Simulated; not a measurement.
# From HSE06 to G0W0: Sr2GaSbO6 (I4/m)

Aim: the quasiparticle gap of Sr2GaSbO6 (I4/m), starting from HSE06.

Calculated with the unnamed code; HSE06, then G0W0 on it, plane waves, PAW.

## (1) Set-up

Symmetry: I4/m, No. 87, tetragonal system. Conventional cell: a = 5.595 Å, b = 5.595 Å, c = 8.106 Å, α = 90.00°, β = 90.00°, γ = 90.00°. Sr has 12 O at 2.61 to 3.07 Å nearest. Ga has 6 O at 2.00 to 2.04 Å nearest. Nearest to Sb lie 6 O at 2.01 Å. Nearest to O lie 1 Ga at 2.00 Å and 1 Sb at 2.01 Å and 4 Sr at 2.61 to 3.07 Å. Nearest to O lie 1 Sb at 2.01 Å and 1 Ga at 2.04 Å and 4 Sr at 2.80 Å. Farther neighbours and most contacts between anions are not listed.

The cell and positions are those that the Materials Project relaxed with its own functionals (PBE, PBE+U or r2SCAN), kept fixed. Spin-orbit coupling is left out unless a step names it.

The logs state that the PAW files were generated under PBE.

## (2) The starting point: HSE06

HSE06 mixes in a quarter of exact exchange at short range.

This step: DFT, HSE06, plane waves, PAW; PAW set soft_1.

input.yaml

```yaml
crystal:
  lattice:
    - [-2.797294, 2.797294, 4.052986]
    - [2.797294, -2.797294, 4.052986]
    - [2.797294, 2.797294, -4.052986]
  atoms:
    - { symbol: Sr, position: [0.75, 0.25, 0.5] }
    - { symbol: Sr, position: [0.25, 0.75, 0.5] }
    - { symbol: Ga, position: [0.0, 0.0, 0.0] }
    - { symbol: Sb, position: [0.5, 0.5, 0.0] }
    - { symbol: O, position: [0.791948, 0.708613, 0.500561] }
    - { symbol: O, position: [0.291387, 0.791948, 0.083335] }
    - { symbol: O, position: [0.708613, 0.208052, 0.916665] }
    - { symbol: O, position: [0.208052, 0.291387, 0.499439] }
    - { symbol: O, position: [0.747908, 0.747908, 0.0] }
    - { symbol: O, position: [0.252092, 0.252092, 0.0] }
kpoints:
  mp_grid: { grid: [4, 4, 4] }
  band_path:
    path:
      - [0.0, 0.0, 0.0]
      - [0.0, 0.0, 0.5]
      - [0.25, 0.25, 0.25]
      - [0.0, 0.5, 0.0]
      - [0.5, 0.5, -0.5]
      - [0.36908746, 0.63091254, -0.36908746]
      - [-0.36908746, 0.36908746, 0.36908746]
      - [-0.23817492, 0.23817492, 0.5]
      - [0.0, 0.0, 0.1666666667]
    npoints: 1
hamiltonian:
  xc: hse06
  pseudopotentials: { kind: paw, paw: { folder: soft_1 } }
scf:
  occupations: { method: fixed }
  n_extra_bands: 7
output:
  eigenvalues: true
  write_density: true
  write_potential: true
  elf: true
  volumetric_format: npy
```

Command:

```console
$ dft run input.yaml --threads 2 --pin off --max-ram 92160MiB --backend cuda --events-out ev --progress --plain --runs-dir out --devices 1 --max-vram 13GiB
```

Numbers of over 12 decimals in the logs are rounded to 6 here.

Log:

```text
scf.n_extra_bands = 7 over 42 filled bands (N_el = 84.0): the run solves 49 bands
GPUs: using 1 of 1 available (devices: 1).
Engine: dft, x86_64-unknown-linux-gnu
Pseudopotentials: kind: paw
Pseudopotential: Sr, paw, valence charge 10, recommended cutoff 420 eV (normal), soft_1/Sr.paw
Pseudopotential: Ga, paw, valence charge 13, recommended cutoff 420 eV (normal), soft_1/Ga.paw
Pseudopotential: Sb, paw, valence charge 15, recommended cutoff 420 eV (normal), soft_1/Sb.paw
Pseudopotential: O, paw, valence charge 6, recommended cutoff 420 eV (normal), soft_1/O.paw
Functional definition: HSE06
  parameter a = 0.25
  parameter omega = 0.11/bohr
  exchange = pbe_x - a*pbe_x_sr(omega) + a*exact_x_sr(omega)
  correlation = pbe_c
davidson cushion auto → on  (no smearing: the cushion is to keep the highest requested band from converging to the state above it; pin scf.eigensolver.cushion to override)
device memory: the entry about to start is reckoned to put 1.9 GiB on a device that reports 45.7 GiB free (of which the cap on the GPU budget leaves the run 13.0 GiB)
GPU FFT provider: cuFFT
GPU libraries: cuBLAS 13.8.2, cuFFT 12.4.0, cuSOLVER 12.3.4
Crystal: 10 atoms, lattice volume = 126.856 Å³
Basis set: ecut = 420 eV, 2469 PW (Γ)
Bands: 49, of which v1, the nominal top of the filled ones, is band 42 counted from 1 (41 counted from 0)
Symmetry: 8 space group operations
Space group: I4/m (ITA 87), of the structure as read, at distance tolerance 5.0e-5 Å
k-points: 14 of 64
Non-local potential: Sr, projectors of the file, l = 0: 3, l = 1: 2, l = 2: 2
Non-local potential: Ga, projectors of the file, l = 0: 2, l = 1: 2, l = 2: 3, l = 3: 1
Non-local potential: Sb, projectors of the file, l = 0: 2, l = 1: 2, l = 2: 2, l = 3: 1
Non-local potential: O, projectors of the file, l = 0: 2, l = 1: 2, l = 2: 1
PAW form: soft (Blöchl's): semilocal exchange-correlation on the pseudo side does not see the compensation charge
PAW frozen core: Sr, regenerated for the run's functional, and the local potential with it (the file was generated under x = pbe(κ = 0.804, μ = 0.219515), c = pbe(β = 0.066725))
PAW frozen core: Ga, regenerated for the run's functional, and the local potential with it (the file was generated under x = pbe(κ = 0.804, μ = 0.219515), c = pbe(β = 0.066725))
PAW frozen core: Sb, regenerated for the run's functional, and the local potential with it (the file was generated under x = pbe(κ = 0.804, μ = 0.219515), c = pbe(β = 0.066725))
PAW frozen core: O, regenerated for the run's functional, and the local potential with it (the file was generated under x = pbe(κ = 0.804, μ = 0.219515), c = pbe(β = 0.066725))
PAW one-centre angular grid: Sr, 110 points (default); XC on 64 Gauss nodes
PAW one-centre angular grid: Ga, 590 points (default); XC on 64 Gauss nodes
PAW one-centre angular grid: Sb, 590 points (default); XC on 64 Gauss nodes
PAW one-centre angular grid: O, 110 points (default); XC on 96 Gauss nodes
Initial density: superposition of atomic densities (chi_scale 0.1, normalization cell, long waves kept (reshape's long-wave potential 0.00 eV rms))
Initial wavefunctions: pseudopotential atomic-orbital guess
GPU buffer pool allocated for 64000 grid points (all kernels)
GPU transforms: local potential and band sums: pruned to the plane-wave sphere, on 40×40×40
Functional: x = pbe(κ = 0.804, μ = 0.219515), c = pbe(β = 0.066725), warm-up for x = pbe(κ = 0.804, μ = 0.219515) + 0.25 (exact − pbe) at short range (hse, ω = 0.207870 Å⁻¹), c = pbe(β = 0.066725); HSE06 as pw.x's `hse` composes it (authors' and Libxc's form: `xc: wpbeh`)
SCF iter   1: F=—  HF=-20769.511370 eV  |F-HF|=—  |Δ(HF+E_count)|=         —  Δρ=7.25e-2  dr2=6.18e0  ethr=1.00e-1  ⟨swp⟩=7.8  Hψ=2244  notcnv=0
preconditioner: auto → none  [insulator: Δε(μ)=2.061 eV  Ē_g=17.244 eV  n_scr=26 (ndim 8)  ℏωp=29.5 eV  f_vac=0.000]
SCF iter   2: F=—  HF=-20767.722614 eV  |F-HF|=—  |Δ(HF+E_count)|=    1.79e0  Δρ=3.04e-2  dr2=7.08e-1  ethr=7.36e-3  ⟨swp⟩=5.7  Hψ=2057  notcnv=0  defer=3
SCF iter   3: F=—  HF=-20767.714988 eV  |F-HF|=—  |Δ(HF+E_count)|=   7.63e-3  Δρ=1.19e-2  dr2=2.10e-1  ethr=8.42e-4  ⟨swp⟩=4.5  Hψ=2148  notcnv=0  defer=3
iter 4 solved again at ethr=2.09e-5 eV; its pass at ethr=2.50e-4 eV (dr2=1.76e-2 eV) is discarded
SCF iter   4: F=—  HF=-20767.681643 eV  |F-HF|=—  |Δ(HF+E_count)|=   3.33e-2  Δρ=5.17e-3  dr2=1.82e-2  ethr=2.09e-5  ⟨swp⟩=3.7  Hψ=3499  notcnv=0  defer=3
SCF iter   5: F=—  HF=-20767.689061 eV  |F-HF|=—  |Δ(HF+E_count)|=   7.42e-3  Δρ=4.44e-3  dr2=2.29e-2  ethr=2.09e-5  ⟨swp⟩=4.2  Hψ=2016  notcnv=0  defer=1
SCF iter   6: F=—  HF=-20767.684857 eV  |F-HF|=—  |Δ(HF+E_count)|=   4.20e-3  Δρ=4.65e-4  dr2=1.91e-4  ethr=2.09e-5  ⟨swp⟩=3.6  Hψ=1771  notcnv=0  defer=1
SCF iter   7: F=-20767.685039 eV  HF=-20767.685027 eV  |F-HF|=1.13e-5  |Δ(HF+E_count)|=   1.70e-4  Δρ=2.34e-4  dr2=3.20e-5  ethr=2.27e-7  ⟨swp⟩=4.9  Hψ=2207  notcnv=0  defer=2
SCF 1 stopped early in 7 iterations: F = -20767.685039 eV  dr2 = 3.20e-5
  greatest PAW one-centre occupation: 0.998 electrons in one spin orbital (limit 2), on the Sb atom at site 3 (counted from 0), in its partial waves of l = 2
device memory: the entry about to start is reckoned to put 2.4 GiB on a device that reports 45.6 GiB free (of which the cap on the GPU budget leaves the run 13.0 GiB)
GPU FFT provider: cuFFT
GPU libraries: cuBLAS 13.8.2, cuFFT 12.4.0, cuSOLVER 12.3.4
Initial density: handed on by an earlier stage of this run
Initial wavefunctions: those handed on with the density
GPU buffer pool allocated for 64000 grid points (all kernels)
GPU transforms: local potential and band sums: pruned to the plane-wave sphere, on 40×40×40
Functional: x = pbe(κ = 0.804, μ = 0.219515) + 0.25 (exact − pbe) at short range (hse, ω = 0.207870 Å⁻¹), c = pbe(β = 0.066725); HSE06 as pw.x's `hse` composes it (authors' and Libxc's form: `xc: wpbeh`)
Exchange kernel: α = 0.2500, screened, ω = 0.2079 Å⁻¹, Wigner–Seitz truncation, v(0) = 1046.2288 eV·Å³, q-mesh 4×4×4, nearest image of the exchange supercell L = 22.38 Å, pair-density grid 24×24×24, without the augmentation charges, whose exchange is taken in its separable form by FFT convolution over the k-point mesh (sized by the pseudopotential files, 32×32×32 at the most), smooth part of the exact exchange by density-matrix convolution in up to 4.25 GiB of GPU memory as planned if the GPU has room (build and FFT work areas not counted)
Frozen-core exchange: fock
SCF iter   1: F=—  HF=-20776.590754 eV  |F-HF|=—  |Δ(HF+E_count)|=         —  Δρ=1.12e-2  dr2=1.04e-1  ethr=3.81e-7  ⟨swp⟩=9.0  Hψ=4292  notcnv=0
preconditioner: auto → none  [insulator: Δε(μ)=2.824 eV  Ē_g=17.778 eV  n_scr=26 (ndim 8)  ℏωp=27.6 eV  f_vac=0.000]
SCF iter   2: F=—  HF=-20776.552866 eV  |F-HF|=—  |Δ(HF+E_count)|=   3.79e-2  Δρ=4.45e-3  dr2=1.41e-2  ethr=3.81e-7  ⟨swp⟩=6.9  Hψ=3334  notcnv=0
SCF iter   3: F=—  HF=-20776.591864 eV  |F-HF|=—  |Δ(HF+E_count)|=   3.90e-2  Δρ=2.61e-3  dr2=6.41e-3  ethr=3.81e-7  ⟨swp⟩=5.7  Hψ=2986  notcnv=0
SCF iter   4: F=—  HF=-20776.590088 eV  |F-HF|=—  |Δ(HF+E_count)|=   1.78e-3  Δρ=5.64e-4  dr2=3.03e-4  ethr=3.81e-7  ⟨swp⟩=4.6  Hψ=2432  notcnv=0
SCF iter   5: F=—  HF=-20776.591184 eV  |F-HF|=—  |Δ(HF+E_count)|=   1.10e-3  Δρ=7.23e-4  dr2=5.82e-4  ethr=2.15e-7  ⟨swp⟩=4.6  Hψ=2311  notcnv=0
SCF iter   6: F=—  HF=-20776.591043 eV  |F-HF|=—  |Δ(HF+E_count)|=   1.41e-4  Δρ=2.44e-4  dr2=7.81e-5  ethr=2.15e-7  ⟨swp⟩=4.1  Hψ=2117  notcnv=0
SCF iter   7: F=-20776.591022 eV  HF=-20776.591024 eV  |F-HF|=2.16e-6  |Δ(HF+E_count)|=   1.88e-5  Δρ=4.36e-5  dr2=1.11e-5  ethr=8.29e-8  ⟨swp⟩=3.1  Hψ=1679  notcnv=0
SCF 2 stopped early in 7 iterations: F = -20776.591022 eV  dr2 = 1.11e-5
hybrid outer 1: dexx = +4.392e-2 eV, tail = 1.59e-4 eV
GPU FFT provider: cuFFT
GPU libraries: cuBLAS 13.8.2, cuFFT 12.4.0, cuSOLVER 12.3.4
GPU buffer pool allocated for 64000 grid points (all kernels)
GPU transforms: local potential and band sums: pruned to the plane-wave sphere, on 40×40×40
Exchange kernel: α = 0.2500, screened, ω = 0.2079 Å⁻¹, Wigner–Seitz truncation, v(0) = 1046.2288 eV·Å³, q-mesh 4×4×4, nearest image of the exchange supercell L = 22.38 Å, pair-density grid 24×24×24, without the augmentation charges, whose exchange is taken in its separable form by FFT convolution over the k-point mesh (sized by the pseudopotential files, 32×32×32 at the most), smooth part of the exact exchange by density-matrix convolution in up to 4.25 GiB of GPU memory as planned if the GPU has room (build and FFT work areas not counted)
Frozen-core exchange: fock
SCF iter   1: F=—  HF=-20776.590238 eV  |F-HF|=—  |Δ(HF+E_count)|=         —  Δρ=6.11e-5  dr2=4.78e-6  ethr=9.45e-7  ⟨swp⟩=3.5  Hψ=1632  notcnv=0
preconditioner: auto → none  [insulator: Δε(μ)=2.825 eV  Ē_g=17.720 eV  n_scr=26 (ndim 8)  ℏωp=27.6 eV  f_vac=0.002]
SCF iter   2: F=—  HF=-20776.590240 eV  |F-HF|=—  |Δ(HF+E_count)|=   1.74e-6  Δρ=3.06e-5  dr2=7.61e-7  ethr=4.00e-9  ⟨swp⟩=4.9  Hψ=2570  notcnv=0
SCF iter   3: F=-20776.590243 eV  HF=-20776.590243 eV  |F-HF|=7.44e-8  |Δ(HF+E_count)|=   2.67e-6  Δρ=1.04e-5  dr2=8.85e-8  ethr=5.20e-10  ⟨swp⟩=5.7  Hψ=2439  notcnv=0  defer=3
SCF 3 converged in 3 iterations: F = -20776.590243 eV  dr2 = 8.85e-8
hybrid outer 2: dexx = +2.416e-6 eV, tail = 2.96e-7 eV, Δε = 2.49e-3 eV (about 1.36e-4 eV left of the loop's levels)
the search or the solves at the SCF's close seem to have found levels that the self-consistency loop had missed (the run counts 1). By its estimate they hold under 1e-12 electrons; where the run keeps them, the occupations were computed again with them
device memory: the entry about to start is reckoned to put 1.0 GiB on a device that reports 50.7 GiB free (of which the cap on the GPU budget leaves the run 13.0 GiB)
NSCF: frozen V_eff on 9 k-points
hybrid SCF converged: 2 outer / 10 inner (+7 warm-up), last move |dexx| = 2.42e-6 eV, tail = 2.96e-7 eV
Stability not checked: this state was not tested for a lower state beside it, because the functional holds exact exchange (a hybrid, or Hartree-Fock), whose exchange loop this test does not read (fock_operator; see scf.lower_state_search)
Free energy (F): -20776.590242 eV
Frozen-core exchange: fock
Harris-Foulkes:  -20776.590242 eV  (|F-HF|=7.44e-8)
Internal energy: -20776.590242 eV  (E = F + TS)
E sigma→0 (E₀):  -20776.590242 eV
Fermi energy:    8.105098 eV
--- Per-component energies (eV) ---
  E_band       = -392.593345
  E_kinetic    = 1762.988073
  E_local      = -5857.715001  (includes V_loc(G=0)·N_el)
  E_nonlocal   = 1079.734095
  E_hartree    = 2475.429329
  E_xc         = -755.477576
  E_vxc        = -803.624110  (∫ρ·V_xc dr)
  E_exx        = -253.846243  (= α·E_x^exact, valence–valence)
  E_paw        = -12856.328559  (= ΣΔE_a)
  E_vpaw       = -1017.145068  (= ΣTr[D̂ρ^β])
  E_aug_tail   = 0.004424  (compensation charges beyond the density's cutoff)
  E_ewald      = -6370.612356
  E_core_change = -0.766428  (= ΣΔE_core)
  E_smearing   = -0.000000  (= −TS)
  E_closure    = -0.000000  (closes the sum)
  Σ components = -20776.590242   (vs F -20776.590242, Δ=-3.64e-12)
--- Band table (eV; the first three rows and the last of 14) ---
  k-point 0: bands = [... 38 lower, 7.5567, 7.5567, 8.1036, 8.1036, 10.9309, 15.4102, 15.6660, 15.8061, ... 3 higher]
  k-point 1: bands = [... 38 lower, 7.4137, 7.4683, 7.5406, 8.1051, 12.5054, 16.2636, 16.5376, 16.5595, ... 3 higher]
  k-point 2: bands = [... 38 lower, 7.0215, 7.0364, 7.4295, 8.0925, 14.4372, 17.2376, 17.4709, 17.6184, ... 3 higher]
  k-point 13: bands = [... 38 lower, 7.2977, 7.2977, 7.3252, 8.1051, 14.6252, 16.8768, 17.0040, 17.5597, ... 3 higher]
```

Run time: 43 s. Hardware: 1 × NVIDIA H100 80GB HBM3 (shared by 6 runs) with 2 threads of AMD EPYC 7R13 (Zen 3), shared host; peak memory 1.4 GiB; 60 s of CPU time.

The column dr2 measures how far the density is from self-consistency, as an energy; F and HF (Harris–Foulkes) agree once it is small.

This step gave:

```yaml
gap: 2.824 eV
valence_top_at: k = (0.000, 0.000, 0.167)
conduction_bottom_at: Γ
least_direct_gap: 2.827 eV
exact_exchange_fraction: 0.25
```

Over mesh and listed points the gap is 2.824 eV, from k = (0.000, 0.000, 0.167) to k = Γ. The least direct gap found is 2.827 eV, at k = Γ. On the 4×4×4 mesh alone the same run gives 2.826 eV, so that mesh misses an edge of HSE06: 2.826 − 2.824 = +0.002 eV.

Electrostatic potential energy in the ac plane of the conventional cell at fractional y = 0.000, with atoms of Sr and Ga and Sb and O within 0.2 Å of it. With pseudopotentials it is smooth inside the atoms' cores, unlike the true potential.

Ten even steps from '_' (-109 eV) to '@' (15 eV), each cell a mean:
```
@@@@%%@@@@@@@@@@@@@@@@@@@@@@@@
@@@@@@@@@@@@@@@@@@@@@@@@@@%%@@
@@@@@@@@@@@@%%%%%%@@@@@@@@@@@@
%%@@@@@@@@%%**--==##@@@@@@@@%%
**##@@@@@@##..____++%%@@@@%%**
**##@@@@@@##..____++%%@@@@%%**
##%%@@@@@@%%++--==##@@@@@@@@##
%%@@@@@@@@@@%%%%%%@@@@@@@@@@%%
**##%%@@@@@@@@@@@@@@@@@@@@##**
****##@@@@@@@@@@@@@@@@@@%%****
****##@@@@@@@@@@@@@@@@@@%%****
****%%@@@@@@@@@@@@@@@@@@%%##**
##%%@@@@@@@@@@@@@@@@@@@@@@%%##
%%@@@@@@@@@@%%**##%%@@@@@@@@%%
**%%@@@@@@%%--__..**@@@@@@@@##
++##@@@@@@##..____==%%@@@@%%**
**%%@@@@@@%%--__..**@@@@@@@@##
%%@@@@@@@@@@##**##%%@@@@@@@@@@
%%@@@@@@@@@@@@@@@@@@@@@@@@@@%%
@@@@@@@@@@@@@@@@@@@@@@@@@@@@@@
@@@@%%@@@@@@@@@@@@@@@@@@@@@@@@
```
Columns run along a (5.6 Å; values clipped at the 3rd and 97th percentile), rows up along c (8.1 Å), edges of the conventional cell, whose origin can differ from the input's. Atoms in or near the plane, at fractional coordinates: Sr at (0.50, 0.75), Sr at (0.50, 0.25), Ga at (0.00, 0.00), Sb at (0.00, 0.50), O at (0.00, 0.75), O at (0.00, 0.25).

ELF in the ac plane of the conventional cell at fractional y = 0.000, with atoms of Sr and Ga and Sb and O within 0.2 Å of it. It is the smooth field of the valence electrons, not physical close to the nuclei.

Ten even steps from '0' (0.02) to '9' (0.83), each cell a mean:
```
001111000121110
110000010000011
431002576300023
885117999930378
698229836960598
598229835960697
886117999930378
542001577300135
121100011001122
012121000122210
002222100122210
012111000011121
321000243100123
763004899610257
797128968950588
598239714961697
897128967950599
763004999720157
211000243100012
011011000011010
001122100121100
```
Columns run along a (5.6 Å), rows up along c (8.1 Å), edges of the conventional cell, whose origin can differ from the input's. Atoms in or near the plane, at fractional coordinates: Sr at (0.50, 0.75), Sr at (0.50, 0.25), Ga at (0.00, 0.00), Sb at (0.00, 0.50), O at (0.00, 0.75), O at (0.00, 0.25).

(Continued in part 2 of 2.)

[Paths, hosts, dates, memory and timing lines, banners, echoed tables and standing remarks are left out of the program output.]

[Logs are printed without paths, hosts, clocks, repeated set-up lines and the standing remarks that a program may print on its own settings, such as how far it seeks lower states.]

[Runs of the session that timed out or met a known fault of the program may be left out.]

[Cells called generated may have been cut or substituted from an entry of the Crystallography Open Database or the Materials Project.]

[Hosts, paths, dates, database ids (printed as entryN), source tags and the programs' standing remarks are cut or masked in the printed files.]

[Where an RPA ε∞ is given, it is that of the G0W0 mesh and is not shown converged in it. Names of k-points follow the symmetry that the program found, which can be lower than the space group named. Band edges on a path are those of the sampled points; other points can move an edge, and change direct to indirect where valleys lie close.]

[Hybrid gaps are those of their k-mesh and are not shown converged in it.]
